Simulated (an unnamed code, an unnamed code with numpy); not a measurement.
# MgO under biaxial strain, [001] free, part 2 of 2

How do the gap, the valleys and the masses of MgO change in a film strained to its substrate, grown along [001]? The cell was relaxed beforehand at this level; its volume lies 3.4 % under that of the starting entry.

unnamed code; DFT r2SCAN, scalar-relativistic, plane waves, PAW; PAW set soft_1.

So far, gap on the ground-state mesh (eV): step 2 (tighter thresholds) 4.07; step 10 (band edges, strain -1 %) 4.29; step 12 (band edges, strain +1 %) 3.85; step 14 (band edges, strain -1.5 %) 4.36; step 16 (band edges, strain +1.5 %) 3.74.

## 17. Cell, strain -2 %

The cell differs from the one that the last finished run ended in (a 2.947 → 2.846 Å, b 2.947 → 2.846 Å, c 2.655 → 2.646 Å).

Input file input.yaml:

```yaml
crystal:
  lattice:
    - [2.8458232678, -2.796e-07, 0.0]
    - [-1.4229113918, 2.4645553844, 0.0]
    - [0.0, 0.0, 2.6464160854]
  atoms:
    - { symbol: Mg, position: [0.0, 0.0, 0.0] }
    - { symbol: O, position: [0.3333333333, 0.6666666667, 0.5] }
kpoints:
  mp_grid: { grid: [9, 9, 8] }
hamiltonian:
  xc: r2scan
  pseudopotentials: { kind: paw, paw: { folder: soft_1 } }
scf:
  occupations: { method: gaussian, width: 0.02 }
output:
  forces: true
  stress: true
  eigenvalues: true
basis:
  ecutwfc: 600.0
```

The run is started by

```bash
$ dft run input.yaml --threads 4 --pin off --max-ram 9216MiB --backend cpu --events-out ev --progress --plain --runs-dir out
```

Wall time 1.3 s (4 threads of Intel Xeon Platinum 8259CL at 2.50GHz (Skylake/Cascade Lake), shared host); peak memory 0.42 GiB.

With a free strain of -0.16 %, built into this cell, the stress on the free axis is gone.

## 18. Band edges, strain -2 %

input.yaml, the sections that differ from step 17:

```yaml
scf:
  occupations: { method: gaussian, width: 0.01 }
  n_extra_bands: 8
output:
  eigenvalues: true
  eigenstates:
    kpoints:
      - [0.0, 0.0, 0.0]
      - [0.003623415, -0.001811707, 0.0]
      - [0.0, 0.003137969, 0.0]
      - [0.0, 0.0, 0.003369522]
      - [0.002562141, 0.000937809, 0.0]
      - [0.002562141, -0.00349995, 0.0]
      - [0.002562141, -0.00128107, 0.002382612]
      - [0.002562141, -0.00128107, -0.002382612]
      [... 151 more points cut here ...]
checkpoint:
  read: start.run
  write: ck
  compress: false
  write_wavefunctions: false
  write_every: 100000
# crystal, kpoints, hamiltonian, basis: as in step 17
```

It took 2.2 s on 4 threads; peak memory 0.4 GiB; 7.9 s of CPU time.

Principal masses from central differences at 0.008 and 0.03 1/Å; none where several bands meet, where no mass tensor could be fitted or where the gap at the point is too small for a parabola; further search points (duplicates, points on the flank of a listed extremum, points without a mass tensor) are left out. Band extrema:

```tsv
band	point	k1	k2	k3	valleys in the zone	degeneracy	E - E_VBM (eV)	direct gap there (eV)	m1 (m_e)	m2 (m_e)	m3 (m_e)	DOS mass of one valley (m_e)	conductivity mass (m_e)	non-parabolicity (1/eV)
conduction	Γ	0	0	0	1	1	4.418	4.933	0.317	0.361	0.361	0.345	0.345	-
valence	A	0	0	0.5	1	2	0	10.12	-	-	-	-	-	-
```

The gap is 4.418 eV, +348 meV against the first member of the series.

## 19. Cell, strain +2 %

The cell differs from the one that the last finished run ended in (a 2.846 → 2.962 Å, b 2.846 → 2.962 Å, c 2.646 → 2.656 Å).

input.yaml, the sections that differ from step 18:

```yaml
crystal:
  lattice:
    - [2.9619793196, -2.91e-07, 0.0]
    - [-1.4809894078, 2.5651494817, 0.0]
    - [0.0, 0.0, 2.6564018936]
  atoms:
    - { symbol: Mg, position: [0.0, 0.0, 0.0] }
    - { symbol: O, position: [0.3333333333, 0.6666666667, 0.5] }
scf:
  occupations: { method: gaussian, width: 0.02 }
output:
  forces: true
  stress: true
  eigenvalues: true
# kpoints, hamiltonian, basis: as in step 18
# checkpoint: removed
```

Elapsed: 1.4 s, on 4 threads; peak memory 0.42 GiB.

With a free strain of +0.21 %, built into this cell, the stress on the free axis is gone.

## 20. Band edges, strain +2 %

input.yaml, the sections that differ from step 19:

```yaml
scf:
  occupations: { method: gaussian, width: 0.01 }
  n_extra_bands: 8
output:
  eigenvalues: true
  eigenstates:
    kpoints:
      - [0.0, 0.0, 0.0]
      - [0.003771309, -0.001885654, 0.0]
      - [0.0, 0.00326605, 0.0]
      - [0.0, 0.0, 0.003382236]
      - [0.002666718, 0.000976087, 0.0]
      - [0.002666719, -0.003642805, 0.0]
      - [0.002666718, -0.001333359, 0.002391602]
      - [0.002666718, -0.001333359, -0.002391602]
      [... 151 more points cut here ...]
checkpoint:
  read: start.run
  write: ck
  compress: false
  write_wavefunctions: false
  write_every: 100000
# crystal, kpoints, hamiltonian, basis: as in step 19
```

Elapsed: 2.7 s, on 4 threads; peak memory 0.39 GiB.

Principal masses from central differences at 0.008 and 0.03 1/Å; none where several bands meet, where no mass tensor could be fitted or where the gap at the point is too small for a parabola. Band extrema:

```tsv
band	point	k1	k2	k3	valleys in the zone	degeneracy	E - E_VBM (eV)	direct gap there (eV)	m1 (m_e)	m2 (m_e)	m3 (m_e)	DOS mass of one valley (m_e)	conductivity mass (m_e)	non-parabolicity (1/eV)
conduction	Γ	0	0	0	1	1	3.636	4.009	0.321	0.322	0.322	0.321	0.321	-
valence	K	0.3333	0.3333	0	2	1	0	9.111	0.46	12.8	12.8	4.23	1.29	-
valence	A	0	0	0.5	1	2	-0.2758	9.195	-	-	-	-	-	-
```

The gap is 3.636 eV, -434 meV against the first member of the series.

## 21. The series

This step: DFT r2SCAN, scalar-relativistic, plane waves, PAW; PAW set soft_1 (unnamed code with numpy post-processing).

In-plane strain imposed, axis 001 free. Series, by row:

```tsv
imposed strain	strain of the first free axis	strain of the second free axis	pressure (GPa)	volume (Å³/atom)	gap (eV)	VBM	CBM	electron conductivity mass (m_e)	hole conductivity mass (m_e)
-0.02	-0.00161	-	6.56	9.281	4.418	A	Γ	0.345	1.98
-0.015	-0.00128	-	4.81	9.379	4.359	A	Γ	0.343	1.7
-0.01	-8.90e-4	-	3.14	9.478	4.29	K	Γ	0.339	1.29
-0.005	-4.70e-4	-	1.53	9.578	4.18	K	Γ	0.337	1.29
0	0	-	-0.01	9.679	4.07	K	Γ	0.333	1.29
0.005	4.70e-4	-	-1.47	9.78	3.961	K	Γ	0.33	1.28
0.01	9.90e-4	-	-2.88	9.883	3.852	K	Γ	0.327	1.29
0.015	0.00153	-	-4.22	9.987	3.743	K	Γ	0.324	1.29
0.02	0.00215	-	-5.5	10.09	3.636	K	Γ	0.321	1.29
```

## 22. What came out

| Item | Value |
| --- | --- |
| strain -2 % | gap 4.418 eV, electron conductivity mass 0.345 mₑ |
| strain -1.5 % | gap 4.359 eV, electron conductivity mass 0.343 mₑ |
| strain -1 % | gap 4.290 eV, electron conductivity mass 0.339 mₑ |
| strain -0.5 % | gap 4.180 eV, electron conductivity mass 0.337 mₑ |
| strain +0 % | gap 4.070 eV, electron conductivity mass 0.333 mₑ |
| strain +0.5 % | gap 3.961 eV, electron conductivity mass 0.33 mₑ |
| strain +1 % | gap 3.852 eV, electron conductivity mass 0.327 mₑ |
| strain +1.5 % | gap 3.743 eV, electron conductivity mass 0.324 mₑ |
| strain +2 % | gap 3.636 eV, electron conductivity mass 0.321 mₑ |

Under compression the gap changes by +175 meV for each per cent of compression (line through 5 points, worst residual 27 meV). Under tension the gap changes by -217 meV for each per cent of tension (line through 5 points, worst residual 1 meV). At small strain the free axis responds with 0.09 times the imposed strain, which is −2C13/C33 for this axis. The structure type is kept, and no dislocations or phase changes relieve the strain. Valleys keep the names that they have in the unstrained crystal. Masses in the series are curvatures where the edge is a single band and thermal averages where it is degenerate or crowded, so they are not all alike in kind. Semilocal functionals usually give gaps that are too small, and light masses that are too light along with them. The PAW files were made for PBE, whichever functional acts on the valence electrons.

[Launcher and loader lines and one remark on files are left out of these logs.]

[Logs are printed without paths, hosts, clocks, repeated set-up lines and the standing remarks that a program may print on its own settings, such as how far it seeks lower states.]

[Hosts, paths, dates, database ids (printed as entryN), source tags and the programs' standing remarks are cut or masked in the printed files.]
